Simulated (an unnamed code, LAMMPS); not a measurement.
# Charge trapping in glassy 67SiO2-6Al2O3-28SrO (mol %) (102 atoms)

Does an extra electron or hole in glassy 67SiO2-6Al2O3-28SrO (mol %) (102 atoms) stay spread out, or do the atoms trap it?

Method: Kohn-Sham DFT, RPBE, PAW (set soft_1), plane waves, in the unnamed code.

## Step 1: The starting structure

The cell holds 102 atoms: 24 Si, 4 Al, 10 Sr and 64 O. Its edges and angles: a = 11.334 Å, b = 11.334 Å, c = 11.334 Å, α = 90.0°, β = 90.0°, γ = 90.0°. 102 atoms (24 Si, 4 Al, 10 Sr, 64 O) placed at random at 2.96 g/cm³, melted at 4000 K for 10 ps at fixed volume with the Morse and Coulomb pair potential with partial charges (Pedone, Malavasi, Menziani, Cormack and Segre, J. Phys. Chem. B 110, 11780 (2006)). Quenched from 4000 K to 300 K at 10 K/ps and fixed volume, held 10 ps at zero pressure.

Limits known from the start: The quench rate of 10 K/ps far exceeds what a furnace or splat quench reaches, so expect more defects and frozen-in strain than in a real sample. The network of bonds at the start is that of the classical potential that made the cell, and needn't be the one that DFT or experiment would give. Only the Γ point is sampled, in a cell whose shortest periodic width is 11 Å.

## Step 2: Single point at the start

The forces at the start show how far the geometry lies from a minimum of this functional.

The input, input.yaml:

```yaml
crystal:
  lattice:
    - [11.33364, 0.0, 0.0]
    - [0.0, 11.33364, 0.0]
    - [0.0, 0.0, 11.33364]
  atoms:
    - { symbol: Si, position: [0.41798, 0.92157, 0.07239] }
    - { symbol: Si, position: [0.02336, 0.53893, 0.35058] }
    - { symbol: Si, position: [0.45247, 0.30476, 0.50109] }
    - { symbol: Si, position: [0.15545, 0.31986, 0.94843] }
    - { symbol: Si, position: [0.56877, 0.42781, 0.72224] }
    - { symbol: Si, position: [0.04501, 0.78908, 0.24354] }
    - { symbol: Si, position: [0.62118, 0.99956, 0.22089] }
    - { symbol: Si, position: [0.28577, 0.692, 0.03284] }
    - { symbol: Si, position: [0.68569, 0.41245, 0.37444] }
    - { symbol: Si, position: [0.275, 0.92645, 0.28948] }
    - { symbol: Si, position: [0.34127, 0.13512, 0.90193] }
    - { symbol: Si, position: [0.02924, 0.77474, 0.97474] }
    - { symbol: Si, position: [0.78539, 0.18177, 0.11293] }
    - { symbol: Si, position: [0.51216, 0.04382, 0.47811] }
    - { symbol: Si, position: [0.90541, 0.05275, 0.70309] }
    - { symbol: Si, position: [0.26891, 0.50618, 0.24514] }
    - { symbol: Si, position: [0.82043, 0.81173, 0.58248] }
    - { symbol: Si, position: [0.62632, 0.63137, 0.53198] }
    - { symbol: Si, position: [0.39143, 0.6972, 0.39951] }
    - { symbol: Si, position: [0.67429, 0.75294, 0.93467] }
    - { symbol: Si, position: [0.84789, 0.94862, 0.3429] }
    - { symbol: Si, position: [0.36142, 0.50151, 0.85413] }
    - { symbol: Si, position: [0.9812, 0.59142, 0.61222] }
    - { symbol: Si, position: [0.258, 0.65878, 0.65116] }
    - { symbol: Al, position: [0.87448, 0.20145, 0.4745] }
    - { symbol: Al, position: [0.93894, 0.41692, 0.11285] }
    - { symbol: Al, position: [0.88231, 0.57313, 0.86546] }
    - { symbol: Al, position: [0.85688, 0.97547, 0.95956] }
    - { symbol: Sr, position: [0.8677, 0.29545, 0.82516] }
    - { symbol: Sr, position: [0.12354, 0.35588, 0.61845] }
    - { symbol: Sr, position: [0.65266, 0.43811, 0.00725] }
    - { symbol: Sr, position: [0.0974, 0.209, 0.2522] }
    - { symbol: Sr, position: [0.74519, 0.65226, 0.2316] }
    - { symbol: Sr, position: [0.47568, 0.89633, 0.70804] }
    - { symbol: Sr, position: [0.21139, 0.09331, 0.55728] }
    - { symbol: Sr, position: [0.63425, 0.15505, 0.80278] }
    - { symbol: Sr, position: [0.19113, 0.93621, 0.82373] }
    - { symbol: Sr, position: [0.48421, 0.25162, 0.17595] }
    - { symbol: O, position: [0.85434, 0.07081, 0.07513] }
    - { symbol: O, position: [0.92871, 0.72043, 0.59974] }
    - { symbol: O, position: [0.4944, 0.3296, 0.64313] }
    - { symbol: O, position: [0.73896, 0.92187, 0.25234] }
    - { symbol: O, position: [0.5947, 0.04375, 0.59047] }
    - { symbol: O, position: [0.47826, 0.17567, 0.4538] }
    - { symbol: O, position: [0.82279, 0.85442, 0.44478] }
    - { symbol: O, position: [0.49678, 0.46191, 0.84096] }
    - { symbol: O, position: [0.15115, 0.48808, 0.31582] }
    - { symbol: O, position: [0.97103, 0.8989, 0.2859] }
    - { symbol: O, position: [0.70427, 0.73525, 0.59147] }
    - { symbol: O, position: [0.34487, 0.99215, 0.18061] }
    - { symbol: O, position: [0.97821, 0.51869, 0.48234] }
    - { symbol: O, position: [0.84634, 0.93169, 0.65361] }
    - { symbol: O, position: [0.36211, 0.58758, 0.3183] }
    - { symbol: O, position: [0.75895, 0.86444, 0.96808] }
    - { symbol: O, position: [0.04399, 0.04219, 0.69657] }
    - { symbol: O, position: [0.56755, 0.79966, 0.85956] }
    - { symbol: O, position: [0.26278, 0.40692, 0.89111] }
    - { symbol: O, position: [0.94129, 0.49353, 0.24926] }
    - { symbol: O, position: [0.70312, 0.55323, 0.4346] }
    - { symbol: O, position: [0.64634, 0.67894, 0.05115] }
    - { symbol: O, position: [0.77211, 0.31596, 0.42298] }
    - { symbol: O, position: [0.58624, 0.53908, 0.63615] }
    - { symbol: O, position: [0.67805, 0.4296, 0.23915] }
    - { symbol: O, position: [0.32618, 0.55142, 0.72386] }
    - { symbol: O, position: [0.99455, 0.67382, 0.89424] }
    - { symbol: O, position: [0.76022, 0.65634, 0.86394] }
    - { symbol: O, position: [0.03133, 0.68104, 0.33609] }
    - { symbol: O, position: [0.55607, 0.99358, 0.35186] }
    - { symbol: O, position: [0.32203, 0.38589, 0.19851] }
    - { symbol: O, position: [0.07405, 0.30484, 0.839] }
    - { symbol: O, position: [0.52007, 0.69049, 0.46062] }
    - { symbol: O, position: [0.44848, 0.20833, 0.93516] }
    - { symbol: O, position: [0.92117, 0.519, 0.71529] }
    - { symbol: O, position: [0.17272, 0.83524, 0.23381] }
    - { symbol: O, position: [0.08555, 0.36605, 0.06154] }
    - { symbol: O, position: [0.37004, 0.9938, 0.95852] }
    - { symbol: O, position: [0.26923, 0.77324, 0.72293] }
    - { symbol: O, position: [0.54682, 0.94454, 0.11509] }
    [... 18 atom lines left out ...]
    - { symbol: O, position: [0.22431, 0.18455, 0.97119] }
    - { symbol: O, position: [0.72506, 0.23383, 0.99767] }
    - { symbol: O, position: [0.36362, 0.81665, 0.3449] }
    - { symbol: O, position: [0.98756, 0.74891, 0.11452] }
    - { symbol: O, position: [0.87674, 0.47676, 0.98468] }
    - { symbol: O, position: [0.12214, 0.60922, 0.63635] }
kpoints:
  mp_grid: { grid: [1, 1, 1] }
hamiltonian:
  xc: rpbe
  pseudopotentials: { kind: paw, paw: { folder: soft_1 } }
scf:
  occupations: { method: fermi_dirac, width: 0.025 }
output:
  forces: true
```

On the command line:

```console
$ dft run input.yaml --threads 4 --pin off --max-ram 8192MiB --backend cpu --events-out ev --progress --plain --runs-dir out
```

Numbers of over 12 decimals in the logs are rounded to 6 here.

The log of the run:

```text
[...]
Pseudopotentials: kind: paw
Pseudopotential: Si, paw, valence charge 4, recommended cutoff 420 eV (normal), soft_1/Si.paw
Pseudopotential: Al, paw, valence charge 3, recommended cutoff 420 eV (normal), soft_1/Al.paw
Pseudopotential: Sr, paw, valence charge 10, recommended cutoff 420 eV (normal), soft_1/Sr.paw
Pseudopotential: O, paw, valence charge 6, recommended cutoff 420 eV (normal), soft_1/O.paw
[... 5 lines on functional and potentials left out ...]
Crystal: 102 atoms, lattice volume = 1455.822 Å³
Basis set: ecut = 420 eV, 28425 PW (Γ), exchange–correlation on 160×160×160 points (8 copies of the dense FFT grid, shifted against one another)
Bands: 398, of which v1, the nominal top of the filled ones, is band 296 counted from 1 (295 counted from 0)
Symmetry: 1 space group operations
Space group: P1 (ITA 1), of the structure as read, at distance tolerance 1.1e-4 Å
k-points: 1
[... 13 lines on functional and potentials left out ...]
Initial density: superposition of atomic densities (chi_scale 0.1, normalization cell, long waves 47 % of neutral atoms (reshape's long-wave potential 1.47 eV rms, cloud 2.61 Å wide))
Initial wavefunctions: pseudopotential atomic-orbital guess
[...]
SCF iter   1: F=—  HF=-89604.070507 eV  |F-HF|=—  |Δ(HF+E_count)|=         —  Δρ=9.71e-2  dr2=1.75e2  ethr=3.10e-3  ⟨swp⟩=8.0  Hψ=2223  notcnv=0  defer=77
preconditioner: auto → Resta (q_TF=auto, 2.348 Å⁻¹)  ε∞=3.4  [insulator: Δε(μ)=0.457 eV  Ē_g=14.992 eV  σ=0.025 eV  W_gap=1.00  n_scr=304 (ndim 8)  ℏωp=23.3 eV  f_vac=0.019  D(μ)=0.02/eV (n_scr^D=0)  ε∞_Penn≈3.4]
SCF iter   2: F=—  HF=-89559.657919 eV  |F-HF|=—  |Δ(HF+E_count)|=    4.44e1  Δρ=4.08e-2  dr2=3.39e1  ethr=3.10e-3  ⟨swp⟩=3.0  Hψ=764  notcnv=0  defer=93
SCF iter   3: F=—  HF=-89552.275557 eV  |F-HF|=—  |Δ(HF+E_count)|=    7.38e0  Δρ=1.73e-2  dr2=8.17e0  ethr=3.10e-3  ⟨swp⟩=4.0  Hψ=943  notcnv=0  defer=43
automatic band count: iteration 3 solves 343 bands in place of 398: the levels show a gap, and the empty bands left out lie too high to hold charge; the band table lists the bands solved (type scf.n_extra_bands for more)
SCF iter   4: F=—  HF=-89551.090091 eV  |F-HF|=—  |Δ(HF+E_count)|=    1.19e0  Δρ=7.27e-3  dr2=6.78e-1  ethr=1.38e-3  ⟨swp⟩=5.0  Hψ=550  notcnv=0  defer=43
SCF iter   5: F=—  HF=-89551.270548 eV  |F-HF|=—  |Δ(HF+E_count)|=   1.80e-1  Δρ=4.21e-3  dr2=2.33e-1  ethr=1.14e-4  ⟨swp⟩=6.0  Hψ=657  notcnv=0  defer=42
[...]
SCF iter  12: F=—  HF=-89551.318623 eV  |F-HF|=—  |Δ(HF+E_count)|=   2.24e-6  Δρ=6.22e-6  dr2=4.86e-7  ethr=4.44e-10  ⟨swp⟩=2.0  Hψ=584  notcnv=0  defer=42
SCF iter  13: F=-89551.318623 eV  HF=-89551.318623 eV  |F-HF|=3.59e-8  |Δ(HF+E_count)|=   2.94e-7  Δρ=1.40e-6  dr2=3.72e-8  ethr=1.69e-11  ⟨swp⟩=5.0  Hψ=1373  notcnv=0
SCF 1 converged in 13 iterations: F = -89551.318623 eV  dr2 = 3.72e-8
[...]
SCF converged after 13 iterations
Free energy (F): -89551.318623 eV
Harris-Foulkes:  -89551.318623 eV  (|F-HF|=3.59e-8)
Internal energy: -89551.318623 eV  (E = F + TS)
E sigma→0 (E₀):  -89551.318623 eV
Fermi energy:    6.710329 eV
--- Per-component energies (eV) ---
[...]
Σ components = -89551.318623   (vs F -89551.318623, Δ=0.00e0)
--- Forces (eV/Å), atoms counted from 1 ---
  atom   1  Si    -2.89782068     1.36269384     0.60510759
  atom   2  Si     1.39153623     1.73190449    -0.59239875
  atom   3  Si     4.09342421     1.30459062     1.41276927
  atom   4  Si     2.80299966    -0.46564186    -0.71979131
[...]
atom 102  O     -0.43787878    -1.15265303     0.01779283
  max |Σ_I F_I| component: 1.32e-4 eV/Å
```

Elapsed: 21 s, on 4 threads of Intel Xeon Platinum 8488C (Sapphire Rapids), shared host; peak memory 2 GiB; 58 s of CPU time.

Reading the cycles: dr2 is the Hartree energy of the density residual (eV), the measure of convergence; HF is the Harris–Foulkes estimate of the energy, which meets the free energy F at convergence.

The r.m.s. force at the start is 1.4 eV/Å.

## Step 3: Relaxation

With the cell held, the atoms are moved downhill towards a nearby minimum.

The input, input.yaml:

```yaml
crystal:
  lattice:
    - [11.33364, 0.0, 0.0]
    - [0.0, 11.33364, 0.0]
    - [0.0, 0.0, 11.33364]
  atoms:
    [... the 102 atom lines of step 2 ...]
kpoints:
  mp_grid: { grid: [1, 1, 1] }
hamiltonian:
  xc: rpbe
  pseudopotentials: { kind: paw, paw: { folder: soft_1 } }
scf:
  occupations: { method: fermi_dirac, width: 0.025 }
output:
  forces: true
relax:
  f_tol: 0.05
  max_steps: 120
```

The log of the run:

```text
[...]
Crystal: 102 atoms, lattice volume = 1455.822 Å³
Basis set: ecut = 420 eV, 28425 PW (Γ), exchange–correlation on 160×160×160 points (8 copies of the dense FFT grid, shifted against one another)
Bands: 398, of which v1, the nominal top of the filled ones, is band 296 counted from 1 (295 counted from 0)
Symmetry: 1 space group operations
[...]
k-points: 1
[...]
SCF iter   1: F=—  HF=-89604.070506 eV  |F-HF|=—  |Δ(HF+E_count)|=         —  Δρ=9.71e-2  dr2=1.75e2  ethr=3.10e-3  ⟨swp⟩=8.0  Hψ=2223  notcnv=0  defer=77
[...]
SCF iter   9: F=—  HF=-89551.318583 eV  |F-HF|=—  |Δ(HF+E_count)|=   3.17e-4  Δρ=9.98e-5  dr2=1.17e-4  ethr=6.56e-8  ⟨swp⟩=2.0  Hψ=586  notcnv=0  defer=97
SCF iter  10: F=-89551.318612 eV  HF=-89551.318605 eV  |F-HF|=7.54e-6  |Δ(HF+E_count)|=   2.20e-5  Δρ=3.59e-5  dr2=1.94e-5  ethr=1.06e-8  ⟨swp⟩=3.0  Hψ=1363  notcnv=0
SCF 1 converged in 10 iterations: F = -89551.318612 eV  dr2 = 1.94e-5
[...]
relax step   1: F+E_penalty+E_count = -89551.31861209 eV  Δ(F+E_penalty+E_count) = +0.000e0 eV  max|allowed force component| = 5.493e0 eV/Å  Δτ_max = 0.0000 Å  (10 SCF iters, dr2 threshold 6.25e-5 eV, accepted)
[...]
relax step   2: F+E_penalty+E_count = -89556.54640254 eV  Δ(F+E_penalty+E_count) = -5.228e0 eV  max|allowed force component| = 2.779e0 eV/Å  Δτ_max = 0.1970 Å  (8 SCF iters, dr2 threshold 1.00e-4 eV, accepted)
[...]
relax step   3: F+E_penalty+E_count = -89559.47276320 eV  Δ(F+E_penalty+E_count) = -2.926e0 eV  max|allowed force component| = 1.031e0 eV/Å  Δτ_max = 0.1987 Å  (8 SCF iters, dr2 threshold 1.00e-4 eV, accepted)
relax step   4: F+E_penalty+E_count = -89560.24873211 eV  Δ(F+E_penalty+E_count) = -7.760e-1 eV  max|allowed force component| = 7.047e-1 eV/Å  Δτ_max = 0.2000 Å  (6 SCF iters, dr2 threshold 1.00e-4 eV, accepted)
relax step   5: F+E_penalty+E_count = -89560.86225741 eV  Δ(F+E_penalty+E_count) = -6.135e-1 eV  max|allowed force component| = 4.079e-1 eV/Å  Δτ_max = 0.1938 Å  (7 SCF iters, dr2 threshold 6.84e-5 eV, accepted)
relax step   6: F+E_penalty+E_count = -89561.05227940 eV  Δ(F+E_penalty+E_count) = -1.900e-1 eV  max|allowed force component| = 2.450e-1 eV/Å  Δτ_max = 0.2000 Å  (7 SCF iters, dr2 threshold 5.58e-5 eV, accepted)
relax step   7: F+E_penalty+E_count = -89561.18088488 eV  Δ(F+E_penalty+E_count) = -1.286e-1 eV  max|allowed force component| = 2.153e-1 eV/Å  Δτ_max = 0.1982 Å  (7 SCF iters, dr2 threshold 2.01e-5 eV, accepted)
relax step   8: F+E_penalty+E_count = -89561.29328134 eV  Δ(F+E_penalty+E_count) = -1.124e-1 eV  max|allowed force component| = 2.937e-1 eV/Å  Δτ_max = 0.2000 Å  (7 SCF iters, dr2 threshold 1.67e-5 eV, accepted)
relax step   9: F+E_penalty+E_count = -89561.31576525 eV  Δ(F+E_penalty+E_count) = -2.248e-2 eV  max|allowed force component| = 2.377e-1 eV/Å  Δτ_max = 0.0706 Å  (6 SCF iters, dr2 threshold 6.66e-5 eV, accepted)
relax step  10: F+E_penalty+E_count = -89561.38057226 eV  Δ(F+E_penalty+E_count) = -6.481e-2 eV  max|allowed force component| = 1.254e-1 eV/Å  Δτ_max = 0.2000 Å  (7 SCF iters, dr2 threshold 3.70e-5 eV, accepted)
relax step  11: F+E_penalty+E_count = -89561.40269634 eV  Δ(F+E_penalty+E_count) = -2.212e-2 eV  max|allowed force component| = 1.720e-1 eV/Å  Δτ_max = 0.2000 Å  (9 SCF iters, dr2 threshold 4.38e-6 eV, accepted)
relax step  12: F+E_penalty+E_count = -89561.42302523 eV  Δ(F+E_penalty+E_count) = -2.033e-2 eV  max|allowed force component| = 9.327e-2 eV/Å  Δτ_max = 0.0614 Å  (7 SCF iters, dr2 threshold 8.23e-6 eV, accepted)
relax step  13: F+E_penalty+E_count = -89561.45284780 eV  Δ(F+E_penalty+E_count) = -2.982e-2 eV  max|allowed force component| = 8.480e-2 eV/Å  Δτ_max = 0.1582 Å  (8 SCF iters, dr2 threshold 2.56e-6 eV, accepted)
relax step  14: F+E_penalty+E_count = -89561.35458856 eV  Δ(F+E_penalty+E_count) = +9.826e-2 eV  max|allowed force component| = 4.884e-1 eV/Å  Δτ_max = 0.2000 Å  (10 SCF iters, rejected (line search))
relax step  15: F+E_penalty+E_count = -89561.46555512 eV  Δ(F+E_penalty+E_count) = -1.271e-2 eV  max|allowed force component| = 6.968e-2 eV/Å  Δτ_max = 0.0978 Å  (10 SCF iters, accepted)
relax step  16: F+E_penalty+E_count = -89561.45185237 eV  Δ(F+E_penalty+E_count) = +1.370e-2 eV  max|allowed force component| = 1.992e-1 eV/Å  Δτ_max = 0.1000 Å  (8 SCF iters, dr2 threshold 3.28e-6 eV, rejected (line search))
relax step  17: F+E_penalty+E_count = -89561.47359550 eV  Δ(F+E_penalty+E_count) = -8.040e-3 eV  max|allowed force component| = 4.356e-2 eV/Å  Δτ_max = 0.0500 Å  (9 SCF iters, accepted)
relax step  18: F+E_penalty+E_count = -89561.47575425 eV  Δ(F+E_penalty+E_count) = -2.159e-3 eV  max|allowed force component| = 8.164e-2 eV/Å  Δτ_max = 0.0477 Å  (9 SCF iters, accepted)
relax step  19: F+E_penalty+E_count = -89561.47657288 eV  Δ(F+E_penalty+E_count) = -8.186e-4 eV  max|allowed force component| = 3.774e-2 eV/Å  Δτ_max = 0.0129 Å  (6 SCF iters, dr2 threshold 2.60e-6 eV, accepted)
[...]
relax step  20: F+E_penalty+E_count = -89561.47657303 eV  Δ(F+E_penalty+E_count) = -1.461e-7 eV  max|allowed force component| = 3.774e-2 eV/Å  Δτ_max = 0.0000 Å  (3 SCF iters, accepted)
SCF converged after 3 iterations
Free energy (F): -89561.476573 eV
[...]
Internal energy: -89561.476573 eV  (E = F + TS)
E sigma→0 (E₀):  -89561.476573 eV
Fermi energy:    6.775110 eV
[...]
Σ components = -89561.476573   (vs F -89561.476573, Δ=0.00e0)
--- Forces (eV/Å), atoms counted from 1 ---
  atom   1  Si     0.00257745    -0.00442032     0.02387349
  atom   2  Si     0.00548919     0.00208203    -0.00541967
  atom   3  Si     0.01418297    -0.00237640    -0.00328359
  atom   4  Si    -0.01507119     0.01278597     0.00425830
[...]
atom 102  O      0.00633636    -0.00164148    -0.02039094
  max |Σ_I F_I| component: 1.31e-4 eV/Å
--- Relaxed structure (20 steps of the walk, 18 accepted, 0 SCFs on fresh bases) ---
  F+E_penalty+E_count = -89561.47657303 eV   max|allowed force component| = 3.774e-2 eV/Å
  atoms:
    - { symbol: Si, position: [0.411020, 0.918372, 0.109937] }
    - { symbol: Si, position: [0.019985, 0.550831, 0.340821] }
    - { symbol: Si, position: [0.457096, 0.309099, 0.504700] }
    - { symbol: Si, position: [0.162926, 0.302703, 0.923199] }
[...]
- { symbol: O, position: [0.111899, 0.617058, 0.623214] }
```

It took 3.6 min on 4 threads; peak memory 2 GiB.

The relaxation converged after 20 steps, 10.2 eV below its start, with a largest force component of 0.038 eV/Å.

(Part 1 of 4 ends here.)

[Logs are printed without paths, hosts, clocks, repeated set-up lines and the standing remarks that a program may print on its own settings, such as how far it seeks lower states.]

[Hosts, paths, dates, database ids (printed as entryN), source tags and the programs' standing remarks are cut or masked in the printed files.]
